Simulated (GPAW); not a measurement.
The Al K edge of atom 2 in RbAlF4 (P4/mmm), with 2 F at 1.75 Å and 4 F at 1.83 Å (distorted octahedral, site symmetry 4/mmm), was computed in 3 ways: excited-electron core hole (neutral cell), full core hole (charged cell) and no core hole. Program and functional: GPAW, LDA, Gaussian full width 0.9 eV up to 4 eV, rising linearly to 3.5 eV at 25 eV; cells of 6 and 12 atoms (the run without a hole in the smaller).

Each run is counted from its own lowest empty level or Fermi level and scaled to a mean of 1 over its first 20 eV.

```tsv
E (eV)	run 1	run 2	run 3
-2.00	0.00	0.00	0.00
-1.25	0.00	0.00	0.00
-0.50	0.00	0.00	0.00
0.25	0.01	0.00	0.00
1.00	0.02	0.02	0.01
1.75	0.01	0.03	0.02
2.50	0.20	0.15	0.08
3.25	0.76	0.49	0.14
4.00	1.69	0.89	0.16
4.75	3.14	1.98	0.21
5.50	3.56	3.28	0.40
6.25	2.22	2.64	0.69
7.00	2.17	2.32	0.87
7.75	2.96	3.07	1.06
8.50	2.00	2.68	1.56
9.25	0.77	1.15	2.42
10.00	0.44	0.63	2.84
10.75	0.46	0.60	2.53
11.50	0.49	0.58	1.93
12.25	0.50	0.56	1.51
13.00	0.50	0.55	1.30
13.75	0.50	0.53	1.11
14.50	0.48	0.52	0.96
15.25	0.47	0.51	0.89
16.00	0.48	0.53	0.90
16.75	0.54	0.58	0.94
17.50	0.60	0.63	1.02
18.25	0.62	0.63	1.10
19.00	0.58	0.59	1.10
19.75	0.51	0.52	0.99
20.50	0.44	0.45	0.83
21.25	0.40	0.40	0.68
22.00	0.37	0.38	0.60
22.75	0.37	0.38	0.56
23.50	0.37	0.39	0.54
24.25	0.38	0.40	0.53
25.00	0.40	0.42	0.56
25.75	0.44	0.46	0.60
26.50	0.49	0.51	0.67
27.25	0.53	0.55	0.72
28.00	0.55	0.57	0.74
28.75	0.56	0.57	0.74
29.50	0.55	0.56	0.74
30.25	0.54	0.55	0.74
31.00	0.52	0.53	0.73
31.75	0.48	0.49	0.69
```

Question: Which run is which?

Run 1: full core hole (charged cell) (area from −2 to 6 eV 7.3, main maxima 5.3 eV (3.63), 7.7 eV (2.96) and 18.1 eV (0.62)). Run 2: excited-electron core hole (neutral cell) (area from −2 to 6 eV 5.5, main maxima 5.6 eV (3.29), 8.0 eV (3.19) and 17.9 eV (0.63)). Run 3: no core hole (area from −2 to 6 eV 0.8, main maxima 10.0 eV (2.84) and 18.6 eV (1.11)). With each curve scaled to its own mean, the area from −2 to 6 eV with the hole is 7.3 against 0.8, and the centre of weight from −1 to 20 eV moves by -3.5 eV: the hole pulls the absorber's empty states down.

Wall times in the study that this comes from, which may hold more runs than are used here (GPAW, LDA, RbAlF4, cutoff 500 eV), all on 2 MPI ranks of Arm Neoverse V2, shared host:

| run | atoms | k-mesh | spectrum's k-mesh | empty bands | core hole | wall time |
| --- | --- | --- | --- | --- | --- | --- |
| SCF | 6 | 7×7×4 | – | – | – | 13 s |
| core-level spectrum | 6 | 7×7×4 | 6×6×4 | 53 | – | 41 s |
| core-level spectrum | 12 | 4×4×4 | 5×5×5 | 103 | FCH | 3.4 min |
| core-level spectrum | 12 | 4×4×4 | 5×5×5 | 103 | XCH | 3.4 min |

[Banner, clock and machine lines of the logs are left out without a mark of their own.]

[Logs are printed without paths, hosts, clocks, repeated set-up lines and the standing remarks that a program may print on its own settings, such as how far it seeks lower states.]

[Hosts, paths, dates, database ids (printed as entryN), source tags and the programs' standing remarks are cut or masked in the printed files.]

[Lists of maxima count a maximum above −3 eV only where it reaches 4 % of the highest in the window and stands out from its surroundings by 2 % of it (1.5 % where it reaches 55 %); shoulders and weaker maxima are passed over, and of the rest the first, up to two pre-edge ones and the few strongest are named.]
